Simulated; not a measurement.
# ZnS (F-43m): modes against biaxial strain in the (111) plane

Wanted: the shifts of the zone-centre modes of ZnS (F-43m) with strain.

Main program and level: unnamed code; DFT LDA, scalar-relativistic, plane waves, PAW; PAW set soft_1.

This is a report of a sequence of runs, with most program output left out.

The database entry behind the starting cell differs from later determinations by our own check (about 0.1 % short), so it need not match the best structure at ambient conditions.

## 1. The starting structure

Symmetry: F-43m, No. 216, cubic system. The conventional cell has a = 5.404 Å, b = 5.404 Å, c = 5.404 Å, α = 90.00°, β = 90.00°, γ = 90.00°. Nearest to S lie 4 Zn at 2.34 Å. Zn has 4 S at 2.34 Å nearest. Farther neighbours and most contacts between anions are not listed.

## 2. Relaxation

Harmonic phonons are second derivatives at a point where the forces vanish, and they are wanted at zero stress, so atoms and cell are relaxed first.

Contents of input.yaml:

```yaml
crystal:
  lattice:
    - [0.0, 2.702, 2.702]
    - [2.702, 0.0, 2.702]
    - [2.702, 2.702, 0.0]
  atoms:
    - { symbol: S, position: [0.0, 0.0, 0.0] }
    - { symbol: Zn, position: [0.75, 0.75, 0.75] }
kpoints:
  mp_grid: { grid: [10, 10, 10] }
hamiltonian:
  xc: lda
  pseudopotentials: { kind: paw, paw: { folder: soft_1 }, xc_functional: pbe }
scf:
  occupations: { method: gaussian, width: 0.02 }
output:
  forces: true
  stress: true
  eigenvalues: true
  write_density: true
  write_potential: true
  elf: true
  volumetric_format: npy
relax:
  adjacent_minimum: "off"
  f_tol: 0.005
  max_steps: 80
  cell: { stress_tol: 0.05 }
```

Started as:

```
$ dft run input.yaml --threads 4 --pin off --max-ram 10240MiB --backend cpu --events-out ev --progress --plain --runs-dir out
```

It took 3.9 s on 4 threads of Arm Neoverse V2, shared host; peak memory 0.34 GiB; 14 s of CPU time.

Step by step:

| step | energy less that of the first step (eV) | largest force component (eV/Å) | pressure (GPa) | volume (Å³) |
| --- | --- | --- | --- | --- |
| 1 | 0.0000 | 0.0000 | -4.55 | 39.45 |
| 2 | -0.0291 | 0.0000 | -2.03 | 38.08 |
| 3 | -0.0354 | 0.0000 | 0.24 | 37.04 |
| 4 | -0.0354 | 0.0000 | -0.01 | 37.15 |
| 5* | -0.0346 | 0.0000 | -0.01 | 37.15 |

Relaxation steps marked * repeat the geometry before them on a plane-wave basis chosen anew for their cell, so energy and pressure can jump there.

The run keeps the 24 symmetry operations that it works with, so distortions that break them were not tested.

| conventional cell, symmetrised | before | after | change |
| --- | --- | --- | --- |
| a (Å) | 5.404 | 5.297 | -2.0 % |
| b (Å) | 5.404 | 5.297 | -2.0 % |
| c (Å) | 5.404 | 5.297 | -2.0 % |
| volume (Å³/atom) | 19.73 | 18.58 | -5.8 % |

Final coordinates:

```
S Zn
1.0
     0.00000    2.64843    2.64843
     2.64843    0.00000    2.64843
     2.64843    2.64843    0.00000
S Zn
1 1
Direct
  0.00000 0.00000 0.00000
  0.75000 0.75000 0.75000
```

This step gave:

```yaml
pressure: -0.01300 GPa
gap_on_the_k_mesh: 2.119 eV
volume_per_atom: 18.58 Å³
```

Electrostatic potential energy in the ac plane of a cell with a along [110], b along [-110] and c along [001] of the cube at fractional y = 0.000, with atoms of S and Zn within 0.2 Å of it. With pseudopotentials it is smooth inside the atoms' cores, unlike the true potential.

Ten even steps from '_' (-53 eV) to '@' (11 eV), each cell a mean:
```
----##@@@@@@@@@@**::--::==%%@@@@@@@@%%==::
==**%%@@@@@@@@@@%%**==++##@@@@@@@@@@@@##==
%%@@@@@@@@@@@@@@@@@@%%%%@@@@@@@@@@@@@@@@%%
@@@@@@@@@@@@@@@@@@@@@@@@@@@@@@@@@@@@@@@@@@
@@@@@@@@@@@@@@@@@@@@@@@@@@@@@@@@@@@@@@@@@@
@@@@@@@@@@@@@@@@@@@@@@@@@@@@@@@@@@@@@@@@@@
@@@@@@@@@@@@@@@@@@@@@@@@@@@@@@@@@@@@@@@@@@
@@@@@@@@%%%%%%@@@@@@@@@@@@@@@@%%%%@@@@@@@@
@@@@@@##++--++%%@@@@@@@@@@%%**====**%%@@@@
@@@@%%++..__..++%%@@@@@@@@##::____::##@@@@
@@@@%%==______==%%@@@@@@@@**..____..##@@@@
##%%%%**::..::**%%%%####%%##==....==%%%%##
::==##%%##**##%%##==::--**%%##****%%%%**--
==::**@@@@@@@@@@**::==--==%%@@@@@@@@%%----
```
Columns run along a (7.5 Å; values clipped at the 3rd and 97th percentile), rows up along c (5.3 Å), edges of the conventional cell, whose origin can differ from the input's. Atoms in or near the plane, at fractional coordinates: S at (0.50, 0.00), S at (0.00, 0.00), Zn at (0.75, 0.25), Zn at (0.25, 0.25).

Valence density in the ac plane of a cell with a along [110], b along [-110] and c along [001] of the cube at fractional y = 0.000, with atoms of S and Zn within 0.2 Å of it. It is the smooth field of the valence electrons, not physical close to the nuclei.

Ten steps, logarithmic in the rise over the least value, from '0' (0 e/Å³) to '9' (34 e/Å³), each cell a mean:
```
222100012222210000122
221000001222210000122
110000000111100000011
000000000000000000000
000000000000000000000
000000000000000000000
000000000000000000000
000011100000000110000
000123210000002332000
001268621000014884100
111379731111125995211
221246421222223663222
232112112323221221223
122100012212321001232
```
Columns run along a (7.5 Å), rows up along c (5.3 Å), edges of the conventional cell, whose origin can differ from the input's. Atoms in or near the plane, at fractional coordinates: S at (0.50, 0.00), S at (0.00, 0.00), Zn at (0.75, 0.25), Zn at (0.25, 0.25).

ELF in the ac plane of a cell with a along [110], b along [-110] and c along [001] of the cube at fractional y = 0.000, with atoms of S and Zn within 0.2 Å of it. It is the smooth field of the valence electrons, not physical close to the nuclei.

Ten even steps from '0' (0.00) to '9' (0.85), each cell a mean:
```
269721379623885115883
898510158988873003788
885200025888741001478
542000002454310000134
110000000111000000001
000000000000000000000
000111110000001111000
001111111000011111100
011111111100111111110
222100012222210000122
752100013576420000246
996200026999831001389
699421259967972113797
069731379502895225982
```
Columns run along a (7.5 Å), rows up along c (5.3 Å), edges of the conventional cell, whose origin can differ from the input's. Atoms in or near the plane, at fractional coordinates: S at (0.50, 0.00), S at (0.00, 0.00), Zn at (0.75, 0.25), Zn at (0.25, 0.25).

In this step the volume went from 19.73 to 18.58 Å³/atom.

## 3. Tight relaxation

Phonons need small forces and stress, so the relaxation is finished with tight tolerances on 12×12×12 k points.

Contents of input.yaml:

```yaml
crystal:
  lattice:
    - [0.0, 2.6484291589, 2.6484291589]
    - [2.6484291589, 0.0, 2.6484291589]
    - [2.6484291589, 2.6484291589, 0.0]
  atoms:
    - { symbol: S, position: [0.0, 0.0, 0.0] }
    - { symbol: Zn, position: [0.75, 0.75, 0.75] }
kpoints:
  mp_grid: { grid: [12, 12, 12] }
hamiltonian:
  xc: lda
  pseudopotentials: { kind: paw, paw: { folder: soft_1 }, xc_functional: pbe }
scf:
  occupations: { method: fixed }
output:
  forces: true
  stress: true
  eigenvalues: true
relax:
  adjacent_minimum: "off"
  f_tol: 0.001
  max_steps: 60
  cell: { stress_tol: 0.01 }
```

Elapsed: 3.2 s, on 4 threads; peak memory 0.35 GiB.

Little changed from the start: no atom moved by 0.005 Å and no cell edge by 0.1 %.

This step gave:

* pressure: -0.005863 GPa

The forces vanish by symmetry and the pressure is -0.006 GPa, within the tolerances set. The cell now holds 18.58 Å³/atom.

## 4. Modes at rest

The modes at rest are the reference of the series, and the response to a field gives the dielectric tensor and the Born charges.

input.yaml, the sections that differ from step 3:

```yaml
crystal:
  lattice:
    - [0.0, 2.6483577738, 2.6483577738]
    - [2.6483577738, 0.0, 2.6483577738]
    - [2.6483577738, 2.6483577738, 0.0]
  atoms:
    - { symbol: S, position: [0.0, 0.0, 0.0] }
    - { symbol: Zn, position: [0.75, 0.75, 0.75] }
output:
  eigenvalues: true
phonons:
  method: dfpt
  dielectric: true
  rigid_motions: translations
# kpoints, hamiltonian, scf: as in step 3
# relax: removed
```

Elapsed: 26 s, on 4 threads; peak memory 0.77 GiB; 99 s of CPU time.

This step gave:

```
sum-rule residual before enforcement                    : 2.70e-4 eV/Å²
miss of the charge sum rule                             : 1.58e-4 e
estimated error of the dielectric tensor                : 0.01589
estimated error of the Born charges                     : 0.01258 e
point group                                             : -43m
highest optical mode at the zone centre (no LO-TO term) : 290.7 cm⁻¹
lowest optical zone-centre mode                         : 290.7 cm⁻¹
mean high-frequency dielectric constant                 : 6.175
largest Born charge (third of the trace)                : -1.898 e
mean static dielectric constant                         : 8.8
top of the zone-centre spectrum with the field          : 347.1 cm⁻¹
```

Without the LO-TO term. Patterns of degenerate modes are one choice out of their space. Modes at Γ, with each element's share of the kinetic energy:

| mode | frequency (cm⁻¹) | symmetry | S % | Zn % |
| --- | --- | --- | --- | --- |
| 1 | 0.0 | acoustic | 33 | 67 |
| 2 | 0.0 | acoustic | 33 | 67 |
| 3 | 0.0 | acoustic | 33 | 67 |
| 4 | 290.7 | T2 | 67 | 33 |
| 5 | 290.7 | T2 | 67 | 33 |
| 6 | 290.7 | T2 | 67 | 33 |

Displacements in mode 6 (290.7 cm⁻¹), the largest set to 1:
```
S1   0.00  1.00  0.00
Zn2  0.00 -0.49  0.00
```

Optical modes at the zone centre, without and with the macroscopic field of the longitudinal modes; each column is sorted by frequency, so a row need not hold one and the same mode. Modes with and without the field, by row:

| rank among optical modes | no field (cm⁻¹) | q along (1, 0, 0) (cm⁻¹) |
| --- | --- | --- |
| 1 | 290.7 | 290.7 |
| 2 | 290.7 | 290.7 |
| 3 | 290.7 | 347.1 |

Born charge (rows field, columns displacement) (e), principal values of the symmetric part by kind of site:

| atom | atoms with these values | low | middle | high | mean |
| --- | --- | --- | --- | --- | --- |
| S1 | 1 | -1.90 | -1.90 | -1.90 | -1.90 |
| Zn2 | 1 | 1.90 | 1.90 | 1.90 | 1.90 |

In full for S1:

```
-1.90  0.00  0.00
 0.00 -1.90  0.00
 0.00  0.00 -1.90
```

High-frequency dielectric tensor:

```
6.18 0.00 0.00
0.00 6.18 0.00
0.00 0.00 6.18
```

Static dielectric tensor (ions relaxed, fixed cell):

```
8.80 0.00 0.00
0.00 8.80 0.00
0.00 0.00 8.80
```

Transverse modes. Infrared lines, with heights relative to the strongest:

| position (cm⁻¹) | label | relative intensity |
| --- | --- | --- |
| 291 | T2 | 100 |

Before it was imposed, the acoustic sum rule was missed by 2.7e-4 eV/Å² and the charge sum rule by 1.6e-4 e. Small misses are needed for a sound result but don't prove that mesh and cutoff are converged. The lowest optical mode is real, 291 cm⁻¹.

## 5. Relaxation of a member: biaxial strain of +4 % in the (111) plane

The cell takes a biaxial strain of +4 % in the (111) plane. The strained lengths are held, while the rest of the cell and the atoms relax.

input.yaml, the sections that differ from step 4:

```yaml
crystal:
  lattice:
    - [-0.1040057763, 2.6502863086, 2.6502863086]
    - [2.6502863086, -0.1040057763, 2.6502863086]
    - [2.6502863086, 2.6502863086, -0.1040057763]
  atoms:
    - { symbol: S, position: [0.0028683806, 0.0028683806, 0.0028683806] }
    - { symbol: Zn, position: [0.7471316194, 0.7471316194, 0.7471316194] }
  conventional_axes: [[-1, 1, 0], [0, -1, 1], [1, 1, 1]]
output:
  forces: true
  stress: true
  eigenvalues: true
relax:
  adjacent_minimum: "off"
  f_tol: 0.001
  max_steps: 60
  cell: { stress_tol: 0.01, fix: [a, b, gamma] }
# kpoints, hamiltonian, scf: as in step 4
# phonons: removed
```

Elapsed: 15 s, on 4 threads; peak memory 0.44 GiB.

The steps of the relaxation:

| step | energy less that of the first step (eV) | largest force component (eV/Å) | pressure (GPa) | volume (Å³) |
| --- | --- | --- | --- | --- |
| 1 | 0.0000 | 0.0241 | -4.47 | 39.42 |
| 2 | -0.0007 | 0.0152 | -4.21 | 39.26 |
| 3 | -0.0008 | 0.0052 | -4.10 | 39.18 |
| 4 | -0.0008 | 0.0012 | -4.11 | 39.18 |
| 5 | -0.0008 | 0.0000 | -4.12 | 39.19 |
| 6* | -0.0007 | 0.0000 | -4.12 | 39.19 |

Relaxation steps marked * repeat the geometry before them on a plane-wave basis chosen anew for their cell, so energy and pressure can jump there.

Forces are held to the 6 operations that the run works with; a distortion that breaks them can't arise in this run.

| conventional cell, symmetrised | before | after | change |
| --- | --- | --- | --- |
| a (Å) | 3.895 | 3.895 | +0.0 % |
| b (Å) | 3.895 | 3.895 | +0.0 % |
| c (Å) | 9.001 | 8.947 | -0.6 % |
| volume (Å³/atom) | 19.71 | 19.59 | -0.6 % |

Final coordinates:

```xyz
2
Lattice="-0.1143 2.6400 2.6400 2.6400 -0.1143 2.6400 2.6400 2.6400 -0.1143" Properties=species:S:1:pos:R:3 pbc="T T T"
S     0.0190    0.0190    0.0190
Zn    3.8552    3.8552    3.8552
```

This step gave:

- pressure: -4.118 GPa
- gap on the k-mesh: 1.638 eV
- volume per atom: 19.59 Å³

The largest force component left is 0.023 meV/Å.

## 6. Modes of this member: biaxial strain of +4 % in the (111) plane

The zone-centre modes follow for biaxial strain of +4 % in the (111) plane, with the response to a field.

input.yaml, the sections that differ from step 5:

```yaml
crystal:
  lattice:
    - [-0.1142967699, 2.639995315, 2.639995315]
    - [2.639995315, -0.1142967699, 2.639995315]
    - [2.639995315, 2.639995315, -0.1142967699]
  atoms:
    - { symbol: S, position: [0.0036874204, 0.0036874204, 0.0036874204] }
    - { symbol: Zn, position: [0.7463125796, 0.7463125796, 0.7463125796] }
output:
  eigenvalues: true
phonons:
  method: dfpt
  dielectric: true
  rigid_motions: translations
# kpoints, hamiltonian, scf: as in step 5
# relax: removed
```

Elapsed: 38 s, on 4 threads; peak memory 1.1 GiB; 2.4 min of CPU time.

Numbers from this step:

| Quantity | Value |
| --- | --- |
| sum-rule residual before enforcement | 1.06e-4 eV/Å² |
| miss of the charge sum rule | 3.59e-4 e |
| estimated error of the dielectric tensor | 0.01782 |
| estimated error of the Born charges | 0.01265 e |
| point group | 3m |
| highest optical mode at the zone centre (no LO-TO term) | 278.0 cm⁻¹ |
| lowest optical zone-centre mode | 254.9 cm⁻¹ |
| mean high-frequency dielectric constant | 6.268 |
| largest Born charge (third of the trace) | -1.982 e |
| mean static dielectric constant | 9.635 |
| top of the zone-centre spectrum with the field | 326.0 cm⁻¹ |

Without the LO-TO term. Patterns of degenerate modes are one choice out of their space. Modes at Γ, with each element's share of the kinetic energy:

| mode | frequency (cm⁻¹) | symmetry | S % | Zn % |
| --- | --- | --- | --- | --- |
| 1 | 0.0 | acoustic | 33 | 67 |
| 2 | 0.0 | acoustic | 33 | 67 |
| 3 | 0.0 | acoustic | 33 | 67 |
| 4 | 254.9 | E | 67 | 33 |
| 5 | 254.9 | E | 67 | 33 |
| 6 | 278.0 | A1 | 67 | 33 |

Displacements in mode 5 (254.9 cm⁻¹), the largest set to 1:
```
S1  -0.05  1.00 -0.95
Zn2  0.02 -0.49  0.47
```

Displacements in mode 6 (278.0 cm⁻¹), the largest set to 1:
```
S1   1.00  1.00  1.00
Zn2 -0.49 -0.49 -0.49
```

Transverse modes. Lines of the infrared spectrum (strongest = 100):

| position (cm⁻¹) | label | relative intensity |
| --- | --- | --- |
| 255 | E | 100 |
| 278 | A1 | 42 |

Without the LO-TO term the lowest optical mode is real, 255 cm⁻¹, and the highest lies at 278.0 cm⁻¹.

For the highest optical mode at the zone centre (no LO-TO term), step 4 gave 291 cm⁻¹; this run, with strain 4 %, gives 278 cm⁻¹ (-4 %).

## 7. Relaxation of a member: biaxial strain of -4 % in the (111) plane

The cell takes a biaxial strain of -4 % in the (111) plane. The strained lengths are held, while the rest of the cell and the atoms relax.

input.yaml, the sections that differ from step 6:

```yaml
crystal:
  lattice:
    - [0.1073125945, 2.6497360573, 2.6497360573]
    - [2.6497360573, 0.1073125945, 2.6497360573]
    - [2.6497360573, 2.6497360573, 0.1073125945]
  atoms:
    - { symbol: S, position: [-0.0033887963, -0.0033887963, -0.0033887963] }
    - { symbol: Zn, position: [0.7533887963, 0.7533887963, 0.7533887963] }
  conventional_axes: [[-1, 1, 0], [0, -1, 1], [1, 1, 1]]
output:
  forces: true
  stress: true
  eigenvalues: true
relax:
  adjacent_minimum: "off"
  f_tol: 0.001
  max_steps: 60
  cell: { stress_tol: 0.01, fix: [a, b, gamma] }
# kpoints, hamiltonian, scf: as in step 6
# phonons: removed
```

Wall time 12 s (4 threads); peak memory 0.42 GiB.

(Continued in part 2 of 2.)

[Logs are printed without paths, hosts, clocks, repeated set-up lines and the standing remarks that a program may print on its own settings, such as how far it seeks lower states.]

[Hosts, paths, dates, database ids (printed as entryN), source tags and the programs' standing remarks are cut or masked in the printed files.]
